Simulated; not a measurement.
# V_O (+1) in a 72-atom cell of SnO2 (P4_2/mnm)

One charge state (+1) of a vacancy in SnO2 (P4_2/mnm), run in a cell of 72 host atoms with 1 O taken out.

Main program and level: unnamed code; plane-wave PAW DFT, PBEsol; relaxation and single points of a defect supercell at fixed charge in a uniform background.

### Step 1. Set-up

The cell holds 71 atoms: 24 Sn and 47 O. Its edges and angles: a = 9.537 Å, b = 9.538 Å, c = 9.634 Å, α = 90.0°, β = 90.0°, γ = 90.0°. It derives from SnO2 (space group P4_2/mnm). Nearest the centre at fractional (0.403, 0.597, 0.500): Sn25 at 2.07 Å, Sn67 at 2.07 Å, Sn61 at 2.07 Å, O46 at 2.61 Å, O68 at 2.92 Å, O62 at 2.92 Å, O32 at 2.92 Å, O27 at 2.92 Å. The cell carries charge +1.

Coordinates:

```xyz
71
Lattice="9.5366 0.0000 0.0000 0.0000 9.5379 0.0000 0.0000 0.0000 9.6341" Properties=species:S:1:pos:R:3 pbc="T T T"
Sn    2.3841    2.3845    1.6057
Sn    0.0000    0.0000    0.0000
O     1.4603    1.4609    0.0000
O     3.8444    0.9235    1.6057
O     0.9239    3.8454    1.6057
O     3.3080    3.3080    0.0000
Sn    2.3841    2.3845    4.8171
Sn    0.0000    0.0000    3.2114
O     1.4603    1.4609    3.2114
O     3.8444    0.9235    4.8171
O     0.9239    3.8454    4.8171
O     3.3080    3.3080    3.2114
Sn    2.3841    2.3845    8.0284
Sn    0.0000    0.0000    6.4228
O     1.4603    1.4609    6.4228
O     3.8444    0.9235    8.0284
O     0.9239    3.8454    8.0284
O     3.3080    3.3080    6.4228
Sn    2.3841    7.1534    1.6057
Sn    0.0000    4.7689    0.0000
O     1.4603    6.2299    0.0000
O     3.8444    5.6925    1.6057
O     0.9239    8.6143    1.6057
O     3.3080    8.0770    0.0000
Sn    2.3841    7.1534    4.8171
Sn    0.0000    4.7689    3.2114
O     1.4603    6.2299    3.2114
O     0.9239    8.6143    4.8171
O     3.3080    8.0770    3.2114
Sn    2.3841    7.1534    8.0284
Sn    0.0000    4.7689    6.4228
O     1.4603    6.2299    6.4228
O     3.8444    5.6925    8.0284
O     0.9239    8.6143    8.0284
O     3.3080    8.0770    6.4228
Sn    7.1524    2.3845    1.6057
Sn    4.7683    0.0000    0.0000
O     6.2286    1.4609    0.0000
O     8.6127    0.9235    1.6057
O     5.6921    3.8454    1.6057
O     8.0763    3.3080    0.0000
Sn    7.1524    2.3845    4.8171
Sn    4.7683    0.0000    3.2114
O     6.2286    1.4609    3.2114
O     8.6127    0.9235    4.8171
O     5.6921    3.8454    4.8171
O     8.0763    3.3080    3.2114
Sn    7.1524    2.3845    8.0284
Sn    4.7683    0.0000    6.4228
O     6.2286    1.4609    6.4228
O     8.6127    0.9235    8.0284
O     5.6921    3.8454    8.0284
O     8.0763    3.3080    6.4228
Sn    7.1524    7.1534    1.6057
Sn    4.7683    4.7689    0.0000
O     6.2286    6.2299    0.0000
O     8.6127    5.6925    1.6057
O     5.6921    8.6143    1.6057
O     8.0763    8.0770    0.0000
Sn    7.1524    7.1534    4.8171
Sn    4.7683    4.7689    3.2114
O     6.2286    6.2299    3.2114
O     8.6127    5.6925    4.8171
O     5.6921    8.6143    4.8171
O     8.0763    8.0770    3.2114
Sn    7.1524    7.1534    8.0284
Sn    4.7683    4.7689    6.4228
O     6.2286    6.2299    6.4228
O     8.6127    5.6925    8.0284
O     5.6921    8.6143    8.0284
O     8.0763    8.0770    6.4228
```

The host's dielectric constants go in as inputs: (4.60, 4.60, 4.91) for the electrons alone, (13.48, 13.48, 10.41) with the ions, from a response run on this crystal (DFPT, PBEsol) at that run's own cell.

The cell's shortest repeat is 9.5 Å.

Spin is on, and the cell's moment is fixed at 1 μB.

### Step 2. Geometry, PBEsol

Each atom starts 0.05 Å or so off its site in a random direction: a symmetric start keeps its symmetry, and would miss off-centre moves and Jahn–Teller distortions. Forces are taken at one point at (¼, ¼, ¼). The cell holds 1 electron fewer than the neutral one, with a uniform background that keeps it neutral on the whole. The electron count is odd, so at least one spin is unpaired; this run locks the moment at 1 μB.

Input file qp1_M1.relax/input.yaml:

```yaml
crystal:
  lattice:
    - [4.76829321, 0.0, 0.0]
    - [0.0, 4.76893569, 0.0]
    - [0.0, 0.0, 3.21137958]
  atoms:
    - { symbol: Sn, position: [0.5, 0.5, 0.5] }
    - { symbol: Sn, position: [0.0, 0.0, 0.0] }
    - { symbol: O, position: [0.3062512, 0.30634092, 0.0] }
    - { symbol: O, position: [0.8062512, 0.19365908, 0.5] }
    - { symbol: O, position: [0.1937488, 0.80634092, 0.5] }
    - { symbol: O, position: [0.6937488, 0.69365908, 0.0] }
  supercell: [2, 2, 3]
  defects: [{ vacancy: 27 }]
total_charge: 1
basis:
  ecutwfc: 420
  xc_grid: 2
hamiltonian:
  xc: pbesol
  pseudopotentials: { kind: paw, paw: { folder: soft_1 }, xc_functional: pbe }
kpoints:
  mp_grid: { grid: [1, 1, 1], shift: [0.25, 0.25, 0.25] }
magnetization:
  spin_polarized: true
  initial_magnetization: 1
  spin_locking: { lock_magnetization: hard }
scf:
  occupations: { method: fixed }
  max_iter: 60
output:
  forces: true
  charged_corrections: { epsilon: [4.6, 4.6, 4.91], static_epsilon: [13.48, 13.48, 10.41] }
relax:
  f_tol: 0.02
  max_steps: 80
  random_displacement: { amplitude: 0.05, seed: 6390 }
checkpoint:
  write: "../qp1_M1.relax.run"
  compress: false
  write_wavefunctions: true
  write_every: 100000
```

Run with:

```
$ dft run input.yaml --threads 4 --pin off --max-ram 15073MiB --backend cpu --events-out ev --progress --plain --runs-dir out
```

Numbers of over 12 decimals in the logs are rounded to 6 here.

What it wrote:

```text
[... repeated set-up lines and file paths are left out, and long positions are rounded to six places ...]
Engine: dft, aarch64-unknown-linux-gnu
Pseudopotentials: kind: paw
Pseudopotential: Sn, paw, valence charge 14, recommended cutoff 420 eV (normal), soft_1/Sn.paw
Pseudopotential: O, paw, valence charge 6, recommended cutoff 420 eV (normal), soft_1/O.paw
Functional definition: PBEsol
  exchange = pbesol_x
  correlation = pbesol_c
Crystal: 71 atoms, lattice volume = 876.309 Å³
Basis set: ecut = 420 eV, 17113 PW (Γ), exchange–correlation on 128×128×144 points (8 copies of the dense FFT grid, shifted against one another)
Bands: 380, of which v1, the nominal top of the filled ones, is band 309 counted from 1 (308 counted from 0)
Symmetry: 1 space group operations
k-points: 1
Non-local potential: Sn, projectors of the file, l = 0: 2, l = 1: 2, l = 2: 2, l = 3: 1
Non-local potential: O, projectors of the file, l = 0: 2, l = 1: 2, l = 2: 1
PAW form: soft (Blöchl's): semilocal exchange-correlation on the pseudo side does not see the compensation charge
PAW frozen core: Sn, regenerated for the run's functional, and the local potential with it (the file was generated under x = pbe(κ = 0.804, μ = 0.219515), c = pbe(β = 0.066725))
PAW frozen core: O, regenerated for the run's functional, and the local potential with it (the file was generated under x = pbe(κ = 0.804, μ = 0.219515), c = pbe(β = 0.066725))
PAW one-centre angular grid: Sn, 590 points (default); XC on 64 Gauss nodes
PAW one-centre angular grid: O, 110 points (default); XC on 64 Gauss nodes
Initial density: superposition of atomic densities (chi_scale 0.1, normalization cell, long waves kept (reshape's long-wave potential 0.26 eV rms))
Starting moments: Σ|m| = 1 μB on 71 of 71 sites
Initial wavefunctions: pseudopotential atomic-orbital guess
Functional: x = pbesol(κ = 0.804, μ = 0.123457), c = pbesol(β = 0.046)
SCF iter   1: F=—  HF=-169172.521740 eV  |F-HF|=—  |Δ(HF+E_count)|=         —  Δρ=3.55e-2 (↑3.47e-2 ↓3.55e-2)  dr2=3.18e1  dr2_m=4.72e-2  M=1.000 μB ∫|m|=1.028 μB  β_m=0.30  ethr=3.10e-3  ⟨swp⟩=4.0  Hψ=2441  notcnv=0  defer=136
preconditioner: auto → Resta (q_TF=auto, 2.573 Å⁻¹)  ε∞=3.5  [insulator: Δε(μ)=0.975 eV  Ē_g=19.732 eV  n_scr=250 (ndim 8)  ℏωp=31.2 eV  f_vac=0.000  ε∞_Penn≈3.5]
spin=Collinear: Resta preconditioning applied to the charge; magnetization (m = ρ↑ − ρ↓) channel mixes plain (no charge-response kernel on spin).
SCF iter   2: F=—  HF=-169167.518229 eV  |F-HF|=—  |Δ(HF+E_count)|=    5.00e0  Δρ=2.35e-2 (↑2.29e-2 ↓2.35e-2)  dr2=1.25e1  dr2_m=2.55e-2  M=1.000 μB ∫|m|=1.036 μB  β_m=0.53  ethr=3.10e-3  ⟨swp⟩=2.0  Hψ=830  notcnv=0  defer=137
SCF iter   3: F=—  HF=-169164.986260 eV  |F-HF|=—  |Δ(HF+E_count)|=    2.53e0  Δρ=5.92e-3 (↑5.78e-3 ↓5.92e-3)  dr2=7.97e-1  dr2_m=2.22e-3  M=1.000 μB ∫|m|=1.059 μB  β_m=0.64  ethr=2.03e-3  ⟨swp⟩=2.0  Hψ=1206  notcnv=0  defer=137
SCF iter   4: F=—  HF=-169164.956435 eV  |F-HF|=—  |Δ(HF+E_count)|=   2.98e-2  Δρ=1.16e-3 (↑1.16e-3 ↓1.15e-3)  dr2=3.86e-2  dr2_m=5.56e-5  M=1.000 μB ∫|m|=1.074 μB  β_m=0.70  ethr=1.29e-4  ⟨swp⟩=2.5  Hψ=1037  notcnv=0  defer=139
SCF iter   5: F=—  HF=-169164.976558 eV  |F-HF|=—  |Δ(HF+E_count)|=   2.01e-2  Δρ=7.22e-4 (↑6.90e-4 ↓7.22e-4)  dr2=1.45e-2  dr2_m=1.53e-5  M=1.000 μB ∫|m|=1.072 μB  β_m=0.67  ethr=6.25e-6  ⟨swp⟩=3.0  Hψ=1127  notcnv=0  defer=139
SCF iter   6: F=—  HF=-169164.977335 eV  |F-HF|=—  |Δ(HF+E_count)|=   7.77e-4  Δρ=2.81e-4 (↑2.74e-4 ↓2.81e-4)  dr2=2.23e-3  dr2_m=2.83e-6  M=1.000 μB ∫|m|=1.072 μB  β_m=0.72  ethr=2.35e-6  ⟨swp⟩=2.0  Hψ=1004  notcnv=0  defer=139
SCF iter   7: F=—  HF=-169164.979548 eV  |F-HF|=—  |Δ(HF+E_count)|=   2.21e-3  Δρ=1.13e-4 (↑1.08e-4 ↓1.13e-4)  dr2=3.80e-4  dr2_m=3.30e-7  M=1.000 μB ∫|m|=1.072 μB  β_m=0.64  ethr=3.61e-7  ⟨swp⟩=2.0  Hψ=1023  notcnv=0  defer=137
SCF iter   8: F=—  HF=-169164.979560 eV  |F-HF|=—  |Δ(HF+E_count)|=   1.18e-5  Δρ=3.06e-5 (↑2.94e-5 ↓3.06e-5)  dr2=2.73e-5  dr2_m=5.81e-8  M=1.000 μB ∫|m|=1.071 μB  β_m=0.72  ethr=6.16e-8  ⟨swp⟩=2.0  Hψ=998  notcnv=0  defer=137
SCF iter   9: F=-169164.979576 eV  HF=-169164.979577 eV  |F-HF|=1.10e-6  |Δ(HF+E_count)|=   1.74e-5  Δρ=1.27e-5 (↑1.26e-5 ↓1.27e-5)  dr2=5.09e-6  dr2_m=5.22e-9  M=1.000 μB ∫|m|=1.071 μB  ethr=1.62e-9  ⟨swp⟩=4.0  Hψ=2155  notcnv=0
SCF 1 converged in 9 iterations: F = -169164.979576 eV  dr2 = 5.09e-6
  greatest PAW one-centre occupation: 0.997 electrons in one spin orbital (limit 2), on the Sn atom at site 6 (counted from 0), in its partial waves of l = 2
relax step   1: F+E_penalty+E_count = -169164.97957610 eV  Δ(F+E_penalty+E_count) = +0.000e0 eV  max|allowed force component| = 2.179e0 eV/Å  Δτ_max = 0.0000 Å  (9 SCF iters, dr2 threshold 1.00e-5 eV, accepted)
[... the SCF cycles and remarks between the steps are left out from here to the last step ...]
relax step   2: F+E_penalty+E_count = -169166.58531520 eV  Δ(F+E_penalty+E_count) = -1.606e0 eV  max|allowed force component| = 7.505e-1 eV/Å  Δτ_max = 0.1256 Å  (7 SCF iters, dr2 threshold 1.00e-4 eV, accepted)
relax step   3: F+E_penalty+E_count = -169166.92177330 eV  Δ(F+E_penalty+E_count) = -3.365e-1 eV  max|allowed force component| = 4.891e-2 eV/Å  Δτ_max = 0.0590 Å  (7 SCF iters, dr2 threshold 3.52e-5 eV, accepted)
SCF iter   1: F=—  HF=-169166.923470 eV  |F-HF|=—  |Δ(HF+E_count)|=         —  Δρ=4.72e-4 (↑4.71e-4 ↓4.72e-4)  dr2=3.72e-3  dr2_m=2.78e-5  M=1.000 μB ∫|m|=1.040 μB  β_m=0.30  ethr=6.73e-6  ⟨swp⟩=5.0  Hψ=1702  notcnv=0  defer=139
SCF iter   2: F=—  HF=-169166.922902 eV  |F-HF|=—  |Δ(HF+E_count)|=   5.67e-4  Δρ=3.19e-4 (↑3.16e-4 ↓3.19e-4)  dr2=1.55e-3  dr2_m=1.18e-5  M=1.000 μB ∫|m|=1.040 μB  β_m=0.56  ethr=6.04e-7  ⟨swp⟩=2.0  Hψ=840  notcnv=0  defer=139
SCF iter   3: F=—  HF=-169166.922641 eV  |F-HF|=—  |Δ(HF+E_count)|=   2.61e-4  Δρ=6.60e-5 (↑6.60e-5 ↓6.46e-5)  dr2=9.24e-5  dr2_m=4.03e-7  M=1.000 μB ∫|m|=1.040 μB  β_m=0.63  ethr=2.52e-7  ⟨swp⟩=2.0  Hψ=1247  notcnv=0  defer=139
SCF iter   4: F=—  HF=-169166.923985 eV  |F-HF|=—  |Δ(HF+E_count)|=   1.34e-3  Δρ=3.03e-5 (↑2.99e-5 ↓3.03e-5)  dr2=2.88e-5  dr2_m=5.84e-8  M=1.000 μB ∫|m|=1.040 μB  β_m=0.71  ethr=1.50e-8  ⟨swp⟩=2.0  Hψ=980  notcnv=0  defer=132
SCF iter   5: F=—  HF=-169166.923984 eV  |F-HF|=—  |Δ(HF+E_count)|=   8.64e-7  Δρ=9.17e-6 (↑8.72e-6 ↓9.17e-6)  dr2=2.74e-6  dr2_m=3.70e-9  M=1.000 μB ∫|m|=1.040 μB  β_m=0.69  ethr=4.67e-9  ⟨swp⟩=2.0  Hψ=1038  notcnv=0  defer=132
SCF iter   6: F=—  HF=-169166.923984 eV  |F-HF|=—  |Δ(HF+E_count)|=   7.63e-9  Δρ=4.53e-6 (↑4.53e-6 ↓4.40e-6)  dr2=6.15e-7  dr2_m=4.65e-10  M=1.000 μB ∫|m|=1.040 μB  β_m=0.68  ethr=4.44e-10  ⟨swp⟩=2.0  Hψ=1245  notcnv=0  defer=132
SCF iter   7: F=-169166.923985 eV  HF=-169166.923985 eV  |F-HF|=2.35e-8  |Δ(HF+E_count)|=   4.64e-8  Δρ=1.62e-6 (↑1.54e-6 ↓1.62e-6)  dr2=7.44e-8  dr2_m=2.83e-10  M=1.000 μB ∫|m|=1.040 μB  ethr=1.62e-11  ⟨swp⟩=2.5  Hψ=2379  notcnv=0
SCF 4 converged in 7 iterations: F = -169166.923985 eV  dr2 = 7.44e-8
relax step   4: F+E_penalty+E_count = -169166.92398453 eV  Δ(F+E_penalty+E_count) = -2.211e-3 eV  max|allowed force component| = 7.670e-3 eV/Å  Δτ_max = 0.0106 Å  (7 SCF iters, accepted)
NSCF: frozen V_eff on 1 k-points
the band table was solved once a step of the walk had ended and its energy, with any forces and stress, was formed, with the checks that follow a solve (3336 applications of the Hamiltonian). They found nothing against the state; [...]
SCF converged after 7 iterations
Stability checked in part: among states of this total moment the steps that led to this state did not find it unstable. No probe was made; neither looks for a lower state of another moment (fixed_total_moment; see scf.lower_state_search)
Magnetization: 1.0000 μB (309.0000 up, 308.0000 down)
Absolute magnetization: 1.0418 μB (∫|ρ↑−ρ↓|, with the PAW one-centre terms)
Spin contamination: 0.0015 ħ² per cell (⟨S²⟩ above its minimum at these occupations)
Per-site moments (μB) at R_I (Å): [(0.00280571, 0.851102), (0.00122807, 0.849965), (0.00299493, 0.849970), [... 68 left out ...]
Free energy (F): -169166.923985 eV
Harris-Foulkes:  -169166.923985 eV  (|F-HF|=2.35e-8)
Internal energy: -169166.923985 eV  (E = F + TS)
E sigma→0 (E₀):  -169166.923985 eV
Fermi energy:    10.299933 (↑ 10.299933, ↓ 8.851025) eV
--- Per-component energies (eV) ---
  E_band       = -1672.574440
  E_kinetic    = 11997.970311
  E_local      = -38733.325925  (includes V_loc(G=0)·N_el)
  E_nonlocal   = 6015.788441
  E_hartree    = 17576.489700
  E_xc         = -6282.279607
  E_vxc        = -6160.216990  (∫ρ·V_xc dr)
  E_paw        = -110589.112143  (= ΣΔE_a)
  E_vpaw       = -9945.809989  (= ΣTr[D̂ρ^β])
  E_aug_tail   = 0.045836  (compensation charges beyond the density's cutoff)
  E_ewald      = -49160.995280
  E_core_change = 8.494681  (= ΣΔE_core)
  E_smearing   = -0.000000  (= −TS)
  E_closure    = 0.000000  (closes the sum)
  E_deformation_potential = 17.406813  (in the stress; not in F)
  Σ components = -169166.923985   (vs F -169166.923985, Δ=0.00e0)
--- Forces (eV/Å), atoms counted from 1 ---
  atom   1  Sn    -0.00226933    -0.00068635    -0.00511564
  atom   2  Sn    -0.00241734     0.00247746    -0.00080681
  [... 15 atoms left out ...]
  atom  18  O      0.00036663     0.00310629    -0.00384208
  [... 6 atoms left out ...]
  atom  25  Sn     0.00330445    -0.00150230    -0.00141975
  [... 1 atom left out ...]
  atom  27  O      0.00262225    -0.00116478    -0.00055993
  [... 4 atoms left out ...]
  atom  32  O      0.00156691    -0.00040762     0.00091250
  [... 2 atoms left out ...]
  atom  35  O      0.00209788    -0.00229677    -0.00046502
  [... 10 atoms left out ...]
  atom  46  O     -0.00766976     0.00690282    -0.00132593
  [... 14 atoms left out ...]
  atom  61  Sn    -0.00045864     0.00112821    -0.00205297
  atom  62  O     -0.00323335    -0.00174862     0.00430616
  [... 4 atoms left out ...]
  atom  67  Sn    -0.00261670    -0.00049756     0.00327331
  atom  68  O     -0.00173427    -0.00001548    -0.00209031
  [... 3 atoms left out ...]
  max |Σ_I F_I| component: 4.87e-5 eV/Å
--- Charged-cell corrections in eV (Makov–Payne, q = +1.000 e, ε = [13.480, 13.480, 10.410]) ---
  F (periodic)     = -169166.923985  (uncorrected; the corrections below are reported, never added to it)
  E_corr1          = +0.171457  (monopole, q²α_M/2ε̄L, of the cell on which ε is isotropic)
  F Makov-Payne    = -169166.752528  (F + E_corr1; no measured alignment; for a localised charge, not one spread in a band: unchecked)
  no potential alignment in this run, which stands beside a crystal: run the host's input off dft write-host-input, and read the two finished runs by dft place-levels (neither reads a slab, a wire or a sheet, whose cell leaves a vacuum)
--- Band table (eV) ---
  k-point 0 ↑: bands = ["-12.0037", "-11.9609", "-11.8841", "-11.8747", [... 372 left out ...] "19.6541", "19.6985", "19.7441", "19.7836"]
  k-point 0 ↓: bands = ["-11.9841", "-11.9496", "-11.8747", "-11.8593", [... 372 left out ...] "19.6790", "19.7196", "19.7605", "19.8011"]
--- Relaxed structure (4 steps of the walk, 4 accepted, 0 SCFs on fresh bases) ---
  F+E_penalty+E_count = -169166.92398453 eV   max|allowed force component| = 7.670e-3 eV/Å
  atoms:
    - { symbol: Sn, position: [0.248867, 0.249789, 0.166183] }
    - { symbol: Sn, position: [0.003104, -0.003743, -0.000220] }
    [... 15 atoms left out ...]
    - { symbol: O, position: [0.345006, 0.350823, 0.664384] }
    [... 6 atoms left out ...]
    - { symbol: Sn, position: [0.238962, 0.760389, 0.499789] }
    [... 1 atom left out ...]
    - { symbol: O, position: [0.159691, 0.647590, 0.336553] }
    [... 4 atoms left out ...]
    - { symbol: O, position: [0.160131, 0.647178, 0.662779] }
    [... 2 atoms left out ...]
    - { symbol: O, position: [0.351792, 0.839627, 0.663026] }
    [... 10 atoms left out ...]
    - { symbol: O, position: [0.592406, 0.407043, 0.499781] }
    [... 14 atoms left out ...]
    - { symbol: Sn, position: [0.505916, 0.493305, 0.325516] }
    - { symbol: O, position: [0.648471, 0.654442, 0.335150] }
    [... 4 atoms left out ...]
    - { symbol: Sn, position: [0.506069, 0.493471, 0.674030] }
    - { symbol: O, position: [0.648976, 0.654295, 0.664285] }
    [... 3 atoms left out ...]
```

Run time: 2.3 min. Hardware: 4 threads of Arm Neoverse V2, shared host; peak memory 3.6 GiB.

Step by step:

| step | energy less that of the first step (eV) | largest force component (eV/Å) |
| --- | --- | --- |
| 1 | 0.0000 | 2.1785 |
| 2 | -1.6057 | 0.7505 |
| 3 | -1.9422 | 0.0489 |
| 4 | -1.9444 | 0.0077 |

The atoms that moved most (Å, from the sites as typed, ahead of the random displacement, the mean shift of all atoms taken out):

| atom | dx | dy | dz | length |
| --- | --- | --- | --- | --- |
| Sn25 | -0.104 | 0.104 | 0.000 | 0.147 |
| Sn61 | 0.058 | -0.059 | -0.073 | 0.110 |
| Sn67 | 0.059 | -0.058 | 0.073 | 0.110 |
| O32 | 0.068 | -0.053 | -0.035 | 0.093 |
| O29 | 0.052 | -0.068 | 0.035 | 0.093 |
| O27 | 0.064 | -0.049 | 0.033 | 0.087 |
| O35 | 0.048 | -0.064 | -0.033 | 0.087 |
| O28 | -0.047 | 0.048 | 0.000 | 0.068 |

The largest force component ends at 0.0077 eV/Å, within the tolerance of 0.02 eV/Å. The energy fell by 1.94 eV, counted from the randomly displaced start.

The atoms nearest to the centre after the run:

| atom | distance (Å) |
| --- | --- |
| Sn67 | 2.179 |
| Sn61 | 2.182 |
| Sn25 | 2.210 |
| O46 | 2.556 |
| O29 | 2.838 |
| O32 | 2.839 |
| O35 | 2.841 |
| O27 | 2.847 |
| O62 | 2.881 |
| O68 | 2.881 |
| O18 | 2.885 |
| O12 | 2.890 |

(Part 1 of 2 ends here.)

[Logs are printed without paths, hosts, clocks, repeated set-up lines and the standing remarks that a program may print on its own settings, such as how far it seeks lower states.]

[Hosts, paths, dates, database ids (printed as entryN), source tags and the programs' standing remarks are cut or masked in the printed files.]

[A defect's name tells the site on which it was built; relaxed atoms can leave that site.]

[For some hosts the program warned that the k-mesh of the response run may be too coarse for force constants and the static dielectric constant; such warnings are not shown here.]
